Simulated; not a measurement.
# Optical response of a layer of HgBr2 (model structure), part 2 of 2

A sheet has no bulk dielectric constant, so the results for HgBr2 (model structure) are given per area. The structure is a model built here, which may or may not match a known phase.

DFT, PBE, plane-wave PAW, default files, scalar-relativistic, independent-particle optical response without local fields.

So far: Starting point; Relaxation.

## Step 3: Ground state and bands

First the ground state: is it a metal or has it a gap?

This step: DFT, PBE, plane-wave PAW, default files, scalar-relativistic, ground state.

The cell differs from the one that the last finished run ended in (c 29.848 → 18.170 Å).

File input.yaml:

```yaml
crystal:
  lattice:
    - [4.1329080351, -3.1e-09, 0.0]
    - [2.0664540202, 3.5792033483, 0.0]
    - [0.0, 0.0, 18.17]
  atoms:
    - { symbol: Hg, position: [0.6666666667, 0.6666666667, 0.5] }
    - { symbol: Br, position: [0.0, 0.0, 0.5872673106] }
    - { symbol: Br, position: [0.3333333333, 0.3333333333, 0.4127326894] }
kpoints:
  mp_grid: { grid: [8, 8, 1] }
  band_path:
    path:
      - [0.0, 0.0, 0.0]
      - [0.0, -0.5, 0.0]
      - [0.33333333, -0.33333333, 0.0]
      - [0.0, 0.0, 0.0]
    npoints: 20
scf:
  occupations: { method: fermi_dirac, width: 0.05 }
  n_extra_bands: 7
hamiltonian:
  xc: pbe
  pseudopotentials: { kind: paw }
output:
  forces: true
  stress: true
  populations: true
  write_bands: true
  write_density: true
  write_potential: true
  elf: true
  volumetric_format: npy
```

Launch:

```console
> dft run input.yaml --threads 4 --pin off --max-ram 8192MiB --backend cpu --events-out ev --progress --plain --runs-dir out
```

Numbers of over 12 decimals in the logs are rounded to 6 here.

The program printed:

```text
[...]
Crystal: 3 atoms, lattice volume = 268.780 Å³
Basis set: ecut = 420 eV, 5209 PW (Γ), exchange–correlation on 60×60×250 points (8 copies of the dense FFT grid, shifted against one another)
Bands: 24, of which v1, the nominal top of the filled ones, is band 17 counted from 1 (16 counted from 0)
Symmetry: 12 space group operations
[...]
k-points: 10 of 64
[...]
SCF iter   1: F=—  HF=-19381.098701 eV  |F-HF|=—  |Δ(HF+E_count)|=         —  Δρ=8.62e-4  dr2=5.75e-3  ethr=1.77e-3  ⟨swp⟩=9.3  Hψ=1426  notcnv=0  defer=5
[...]
SCF iter   7: F=-19381.102054 eV  HF=-19381.102054 eV  |F-HF|=1.29e-8  |Δ(HF+E_count)|=   1.09e-7  Δρ=1.98e-6  dr2=2.07e-8  ethr=2.94e-10  ⟨swp⟩=17.5  Hψ=2034  notcnv=0
SCF 1 converged in 7 iterations: F = -19381.102054 eV  dr2 = 2.07e-8
[...]
NSCF: frozen V_eff on 61 k-points
SCF converged after 7 iterations
Free energy (F): -19381.102054 eV
[...]
Internal energy: -19381.102054 eV  (E = F + TS)
E sigma→0 (E₀):  -19381.102054 eV
Fermi energy:    -2.087465 eV
[...]
--- Forces (eV/Å), atoms counted from 1 ---
  atom   1  Hg     0.00000000     0.00000000     0.00000000
  atom   2  Br    -0.00000000     0.00000000     0.00134659
  atom   3  Br     0.00000000    -0.00000000    -0.00134659
  max |Σ_I F_I| component: 3.70e-17 eV/Å
--- Stress (GPa, compression-positive) ---
        0.010594       0.000000       0.000000
        0.000000       0.010594       0.000000
        0.000000       0.000000       0.002469
  P = ⅓ Tr σ = 0.0079 GPa (0.079 kbar)
--- Band table (eV; the first three rows and the last of 10) ---
  k-point 0: bands = [... 13 lower, -3.8788, -3.8788, -3.1605, -3.1605, -1.1158, 1.9046, 3.4698, 3.6076, ... 3 higher]
  k-point 1: bands = [... 13 lower, -3.9934, -3.9747, -3.4987, -3.1978, -0.7983, 2.4014, 3.3971, 3.7601, ... 3 higher]
  k-point 2: bands = [... 13 lower, -4.2404, -4.2393, -3.6657, -3.2440, -0.4949, 2.7229, 3.8551, 4.1898, ... 3 higher]
  k-point 9: bands = [... 13 lower, -5.0948, -4.8505, -3.5762, -3.4580, -0.3761, 3.8125, 4.2118, 5.2334, ... 3 higher]
--- Löwdin populations: 3 sites ---
  site symbol       q [e]
     0     Hg     18.9226
     1     Br      7.4463
     2     Br      7.4463
  spilling = 0.005438 (of n_electrons = 34.000000)
```

Run time: 3.1 s. Hardware: 4 threads of Intel Xeon Platinum 8259CL at 2.50GHz (Skylake/Cascade Lake), shared host; peak memory 0.64 GiB; 11 s of CPU time.

In the SCF lines HF is the Harris–Foulkes energy and dr2 the Hartree energy of the density residual, in eV; the loop may stop once dr2 is under the threshold and the program's other checks hold. Hψ counts applications of the Hamiltonian.

Read-outs, printed or worked out from the files:

* free energy: -19381.1021 eV
* Fermi energy: -2.087 eV
* gap by band count: 2.045 eV
* electrons: 34
* symmetry operations: 12
* gap on the k-mesh: 2.045 eV
* gap on the path: 2.045 eV
* least direct gap on the path: 2.045 eV

There is a gap, 2.04 eV on the path, so no carriers' term is needed.

The electronic bands at the labelled points (eV, zero at the Fermi level; v1 is the highest filled band, c1 the lowest empty one):

```tsv
point	v4	v3	v2	v1	c1	c2	c3	c4
Γ	-1.79	-1.79	-1.07	-1.07	0.97	3.99	5.56	5.70
halfway	-2.15	-2.15	-1.58	-1.16	1.59	4.81	5.94	6.28
M	-2.57	-2.53	-1.31	-1.17	1.30	4.80	6.85	7.23
halfway	-2.83	-2.60	-1.42	-1.33	1.57	5.43	6.59	7.09
K	-3.10	-2.94	-1.44	-1.44	1.75	6.15	6.15	7.42
halfway	-2.64	-2.05	-1.44	-1.40	1.69	5.42	5.62	6.47
Γ	-1.79	-1.79	-1.07	-1.07	0.97	3.99	5.56	5.70
```

ELF in the ca plane at fractional y = 0.000, with atoms of Br within 0.2 Å of it. It is the smooth field of the valence electrons, not physical close to the nuclei.

Ten even steps from '0' (0.00) to '9' (0.89), each cell a mean:
```
00000000000000000000004882189852000000000000
00000000000000000110002699999741000000000000
00000000000000023442111258886420000000000000
00000000000000246774212123432100000000000000
00000000000001257885222210000000000000000000
00000000000000257875222211110000000000000000
00000000000000135663111135664210000000000000
00000000000000012221001479998531000000000000
00000000000000000000003796599741000000000000
00000000000000000000004870079852000000000000
```
Atoms in or near the plane, at fractional coordinates: Br at (0.59, 0.00).

Electrostatic potential energy in the ca plane at fractional y = 0.000, with atoms of Br within 0.2 Å of it. With pseudopotentials it is smooth inside the atoms' cores, unlike the true potential.

Ten even steps from '0' (-23 eV) to '9' (4 eV), each cell a mean:
```
99999999999999999999999600006999999999999999
99999999999999999999999840038999999999999999
99999999999999999999888887789999999999999999
99999999999999999888877889999999999999999999
99999999999999999878776789999999999999999999
99999999999999999888877789999999999999999999
99999999999999999988888888899999999999999999
99999999999999999999988874468999999999999999
99999999999999999999999720017999999999999999
99999999999999999999998600005999999999999999
```
Atoms in or near the plane, at fractional coordinates: Br at (0.59, 0.00).

## Step 4: Spectrum

The spectrum is a sum over vertical transitions between filled and empty bands at the fixed density, so many empty bands are needed.

This step: DFT, PBE, plane-wave PAW, default files, scalar-relativistic, independent-particle optical response without local fields.

input.yaml, the sections that differ from step 3:

```yaml
kpoints:
  mp_grid: { grid: [8, 8, 1] }
scf:
  occupations: { method: fixed }
output:
  optics:
    e_range: [0, 15]
    de: 0.05
    sigma: 0.1
    nscf_kmesh: { grid: [15, 15, 1] }
    bands: { spectra_wanted_up_to: 15 }
# crystal, hamiltonian: as in step 3
```

The program printed:

```text
[...]
Crystal: 3 atoms, lattice volume = 268.780 Å³
Basis set: ecut = 420 eV, 5209 PW (Γ)
Bands: 21, of which v1, the nominal top of the filled ones, is band 17 counted from 1 (16 counted from 0)
Symmetry: 12 space group operations
[...]
k-points: 10 of 64
[...]
SCF iter   1: F=—  HF=-19381.100541 eV  |F-HF|=—  |Δ(HF+E_count)|=         —  Δρ=7.27e-4  dr2=3.28e-3  ethr=1.77e-3  ⟨swp⟩=6.3  Hψ=996  notcnv=0  defer=19
[...]
SCF iter   9: F=-19381.102318 eV  HF=-19381.102318 eV  |F-HF|=7.28e-12  |Δ(HF+E_count)|=  2.91e-11  Δρ=1.37e-8  dr2=4.91e-13  ethr=1.00e-12  ⟨swp⟩=13.5  Hψ=1089  notcnv=0
SCF 1 converged in 9 iterations: F = -19381.102318 eV  dr2 = 4.91e-13
[...]
output.optics: what the bands over the 65 summed would add to eps1, eps2 and the energy-loss function is held between a lower and an upper bound (8 Lanczos steps). eps1, eps2 and their loss function (loss_summed_bands) are given on every row as the summed bands alone make them. Along an axis, on a row where the two bounds hold the loss function to about 1 % of the greater of itself and 0.5 % of |1/eps|, its cell (loss_completed) is given, with the completed eps1 and eps2 that it is formed of (a cell that is left empty reads nan in the table and null in the record). The two bounds hold it so along every axis on all 301 rows up to 15.000 eV. [rest of the remark cut]
SCF converged after 9 iterations
Free energy (F): -19381.102318 eV
[...]
Internal energy: -19381.102318 eV  (E = F + TS)
E sigma→0 (E₀):  -19381.102318 eV
Fermi energy:    -3.160463 eV
[...]
--- Band table (eV; the first three rows and the last of 10) ---
  k-point 0: bands = [... 13 lower, -3.8788, -3.8788, -3.1605, -3.1605, -1.1158, 1.9046, 3.4580, 3.6073]
  k-point 1: bands = [... 13 lower, -3.9933, -3.9746, -3.4987, -3.1977, -0.7983, 2.4015, 3.3932, 3.7598]
  k-point 2: bands = [... 13 lower, -4.2404, -4.2393, -3.6657, -3.2439, -0.4949, 2.7230, 3.8534, 4.1898]
  k-point 9: bands = [... 13 lower, -5.0947, -4.8505, -3.5761, -3.4580, -0.3761, 3.8125, 4.2118, 5.2334]
```

Elapsed: 20 s, on 4 threads; peak memory 1.4 GiB; 77 s of CPU time.

Read-outs, printed or worked out from the files:

```
static polarisability along x                         : 2.426 Å
onset (0.5 % absorbance, or the direct gap if higher) : 2.654 eV
strongest absorbance peak                             : 6.019 eV
peak absorbance                                       : 18.37 %
least direct gap on the mesh                          : 2.045 eV
bands summed                                          : 65
spectra valid up to                                   : 20.62 eV
program's estimate of the k-sum error in Im epsilon   : 0.08 %
electrons in the f-sum                                : 19.39
```

The absorbance of the free sheet, E ∥ x or y has structure finer than the step of the table below, so its rows give means over 0.5 eV, whole bins alone (the curve runs from 0 to 15 eV). Peaks (eV: height): 3.90: 17.6, 6.00: 18.1, 8.10: 12.6, 10.15: 14.9, 12.05: 8.93.

Table of absorbance of the free sheet, E ∥ x or y by photon energy; means over each step:

```tsv
photon energy (eV)	absorbance of the free sheet, E ∥ x or y (%)
1.5	0
2.0	0.0151
2.5	0.337
3.0	3.98
3.5	4.64
4.0	12.8
4.5	7.06
5.0	6.00
5.5	2.55
6.0	11.5
6.5	6.90
7.0	4.95
7.5	7.30
8.0	11.3
8.5	11.0
9.0	6.46
9.5	6.92
10.0	10.9
10.5	9.28
11.0	7.59
11.5	6.39
12.0	7.90
12.5	6.63
13.0	6.46
13.5	6.48
14.0	5.30
14.5	5.11
```

The Im polarisability per area, E ∥ x or y has structure finer than the step of the table below, so its rows give means over 0.5 eV, whole bins alone (the curve runs from 0 to 15 eV). Peaks (eV: height): 3.90: 8.73, 6.00: 5.87, 8.10: 2.82, 10.15: 2.73.

Im polarisability per area, E ∥ x or y against photon energy; means over each step:

```tsv
photon energy (eV)	Im polarisability per area, E ∥ x or y (Å)
1.5	0
2.0	0.0110
2.5	0.203
3.0	2.17
3.5	2.18
4.0	5.90
4.5	2.67
5.0	2.03
5.5	0.748
6.0	3.50
6.5	1.81
7.0	1.17
7.5	1.65
8.0	2.52
8.5	2.29
9.0	1.21
9.5	1.23
10.0	1.95
10.5	1.54
11.0	1.18
11.5	0.935
12.0	1.13
12.5	0.894
13.0	0.835
13.5	0.809
14.0	0.628
14.5	0.584
```

The Re polarisability per area, E ∥ x or y by photon energy:

```tsv
photon energy (eV)	Re polarisability per area, E ∥ x or y (Å)
0.0	2.43
0.5	2.45
1.0	2.54
1.5	2.72
2.0	3.07
2.5	3.87
3.0	4.00
3.5	4.26
4.0	-0.455
4.5	-0.0735
5.0	-0.265
5.5	1.08
6.0	2.12
6.5	-0.379
7.0	0.132
7.5	1.08
8.0	0.648
8.5	-0.532
9.0	-0.578
9.5	0.157
10.0	0.626
10.5	-0.734
11.0	-0.708
11.5	-0.491
12.0	-0.388
12.5	-0.646
13.0	-0.416
13.5	-0.591
14.0	-0.535
14.5	-0.503
15.0	-0.483
```

## Step 5: Static response with local fields

Perturbation theory gives the static response with local fields and the functional's kernel, and it needs no empty bands.

This step: DFT, PBE, plane-wave PAW, default files, scalar-relativistic, static field response by perturbation theory with local fields.

input.yaml, the sections that differ from step 4:

```yaml
crystal:
  lattice:
    - [4.1329080351, -3.1e-09, 0.0]
    - [2.0664540202, 3.5792033483, 0.0]
    - [0.0, 0.0, 18.17]
  atoms:
    - { symbol: Hg, position: [0.6666666667, 0.6666666667, 0.5] }
    - { symbol: Br, position: [0.0, 0.0, 0.5872673106] }
    - { symbol: Br, position: [0.3333333333, 0.3333333333, 0.4127326894] }
  periodic: [true, true, false]
dielectric: {}
# kpoints, scf, hamiltonian: as in step 4
# output: removed
```

The program printed:

```text
[...]
Warning: crystal.symmetry: narrowed to the stabiliser of the run's FFT grids — unitary ops 12 → 6. A dielectric: run reduces its k-points by its symmetry operations and, unless it solves one direction alone, fills in the field directions that it does not solve by them, which is exact only for operations that map its FFT grids onto themselves: under any other, a row that it fills in would bear another direction's share of the grids' error, or an atom's Born charges a like atom's. Excluded: 6 operations. The run can therefore solve more perturbations, solve them on more k-points, or both, and cost more. [rest of the remark cut]
[...]
Crystal: 3 atoms, lattice volume = 445.885 Å³
Basis set: ecut = 420 eV, 8621 PW (Γ), exchange–correlation on 60×60×432 points (8 copies of the dense FFT grid, shifted against one another)
Bands: 21, of which v1, the nominal top of the filled ones, is band 17 counted from 1 (16 counted from 0)
Symmetry: 12 space group operations
k-points: 21 of 64 (irreducible under 2 space group operations, time reversal used)
[...]
SCF iter   1: F=—  HF=-19381.099504 eV  |F-HF|=—  |Δ(HF+E_count)|=         —  Δρ=5.62e-4  dr2=3.52e-3  ethr=1.77e-3  ⟨swp⟩=8.5  Hψ=2565  notcnv=0  defer=40
[...]
SCF iter   8: F=-19381.102053 eV  HF=-19381.102053 eV  |F-HF|=6.84e-10  |Δ(HF+E_count)|=  4.80e-10  Δρ=1.27e-7  dr2=4.87e-11  ethr=1.00e-12  ⟨swp⟩=20.2  Hψ=3840  notcnv=0
SCF 1 converged in 8 iterations: F = -19381.102053 eV  dr2 = 4.87e-11
[...]
DFPT response loops at Γ: preconditioner auto → none (the input reference at scf.mixing.eps_inf says where Resta's filter doesn't serve); β = 0.50; Broyden in place of MSR1
── the response to a field inside a basis, on 8×8×1 k-points: an SCF that follows is theirs, and a resumed run solves both again ──
Bands: 18, of which v1, the nominal top of the filled ones, is band 17 counted from 1 (16 counted from 0)
k-points: 20 of 64 (irreducible under 2 space group operations, time reversal used)
[...]
Eigensolver: Dense (20 Hₖ)
SCF iter   1: F=—  HF=-19381.096046 eV  |F-HF|=—  |Δ(HF+E_count)|=         —  Δρ=7.38e-5  dr2=4.82e-6  ethr=1.00e-1
[...]
SCF iter   4: F=-19381.096051 eV  HF=-19381.096051 eV  |F-HF|=3.89e-9  |Δ(HF+E_count)|=   7.60e-8  Δρ=1.00e-6  dr2=3.78e-9  ethr=3.17e-10
SCF 1 converged in 4 iterations: F = -19381.096051 eV  dr2 = 3.78e-9
[...]
SCF converged after 8 iterations
Free energy (F): -19381.102053 eV
[...]
Internal energy: -19381.102053 eV  (E = F + TS)
E sigma→0 (E₀):  -19381.102053 eV
Fermi energy:    -7.013195 eV
[...]
--- Band table (eV; the first three rows and the last of 21) ---
  k-point 0: bands = [... 13 lower, -7.7315, -7.7315, -7.0132, -7.0132, -4.9685, -1.9483 (-1.9483°), -0.3243, -0.3175]
  k-point 1: bands = [... 13 lower, -7.8461, -7.8274, -7.3514, -7.0505, -4.6510, -1.4517 (-1.4517°), -0.4333, -0.1573]
  k-point 2: bands = [... 13 lower, -8.0932, -8.0920, -7.5184, -7.0967, -4.3477, -1.1297 (-1.1297°), 0.0110, 0.2962]
  k-point 20: bands = [... 13 lower, -8.9457, -8.4128, -7.5044, -7.2474, -4.2316, -0.0331, 0.0764, 1.1622]
  ° read free of the cell's end (the report's vacuum.weakly_bound_levels)
--- Dielectric response (ions clamped): 3 representative field directions + reference, inside a basis on a mesh of 64 k-points (Σ response iterations 15) ---
  ε∞ (high-frequency dielectric tensor):
        1.927498     0.000000    -0.000000
        0.000000     1.927498     0.000000
       -0.000000     0.000000     1.157331
  α∞ (the layer's polarisability for a field applied outside it; Å, Gaussian; ε∞ is over the cell's 30.143 Å):
        2.224762     0.000000    -0.000000
        0.000000     2.224762     0.000000
       -0.000000     0.000000     0.377386
  Born effective charges Z* (e; rows j = field, columns β = displacement):
    site 0:
         3.12700    0.00000   -0.00000
         0.00000    3.12700    0.00000
        -0.00000    0.00000    0.38955
    site 1:
        -1.56350   -0.00000    0.00000
        -0.00000   -1.56350   -0.00000
         0.00000   -0.00000   -0.19477
    site 2:
        -1.56350   -0.00000    0.00000
        -0.00000   -1.56350   -0.00000
         0.00000   -0.00000   -0.19477
  Z* charge neutrality: 1.540e-3 e pre-enforcement
  solved inside a basis spanned on kpoints, on 8×8×1 k-points, its susceptibility summed on 12×12×1: ε∞ is read to err by 5.0e-3, Z* by 2.2e-2 e (field_mesh: kpoints solves on kpoints); Z* is corrected for what the basis lacks
```

It took 39 s on 4 threads; peak memory 1.5 GiB.

Numbers from this step:

- static polarisability along x: 2.225 Å

Polarisability per area with local fields (Å):

```
2.22 0.00 0.00
0.00 2.22 0.00
0.00 0.00 0.38
```

Diagonal elements. Born, by row:

```tsv
atom	Z*xx (e)	Z*yy (e)	Z*zz (e)
Hg1	3.127	3.127	0.39
Br2	-1.564	-1.564	-0.195
Br3	-1.564	-1.564	-0.195
```

The principal values of the polarisability per area with local fields are 0.38, 2.22 and 2.22 Å.

## Step 6: Outcome

- gap on the path: 2.04 eV
- least direct gap on the path: 2.04 eV
- static polarisability along x: 2.43 Å
- onset (0.5 % absorbance, or the direct gap if higher): 2.65 eV
- strongest absorbance peak: 6.02 eV
- peak absorbance: 18.4 %
- static polarisability along x (static response with local fields): 2.22 Å

**Reading.** At this level (PBE, independent particles) the HgBr2 sheet has a static in-plane polarisability of 2.43 Å (2.22 Å with local fields) and absorbs 0.1 % of green light at normal incidence. The gap on the path is direct, 2.04 eV. The absorbance passes 0.5 % only at 2.65 eV, 0.61 eV above the least direct gap: the lowest transitions are weak or forbidden for this polarisation, or few states take part. In the base run the highest peak of the absorbance is 18.4 % of normally incident light, at 6.02 eV (E ∥ x, up to 15 eV). With local fields and the functional's kernel the static response is 2.22 against 2.43 for independent particles (-8 %). In the base spectrum excitons and phonon-assisted transitions are missing, and so are local fields; PBE gaps are as a rule too small, which pulls the onset down and the polarisability up, while the missing spin-orbit coupling works the other way with such heavy atoms. In the base run ε includes the program's bounded estimate of what the bands above those summed add. Spin-orbit coupling is left out although heavy atoms are present. In the base run the cell is 18.2 Å high, and the in-plane polarisability is (ε − 1) times that height over 4π; a run in another cell uses its own height.

[Logs are printed without paths, hosts, clocks, repeated set-up lines and the standing remarks that a program may print on its own settings, such as how far it seeks lower states.]

[Hosts, paths, dates, database ids (printed as entryN), source tags and the programs' standing remarks are cut or masked in the printed files.]
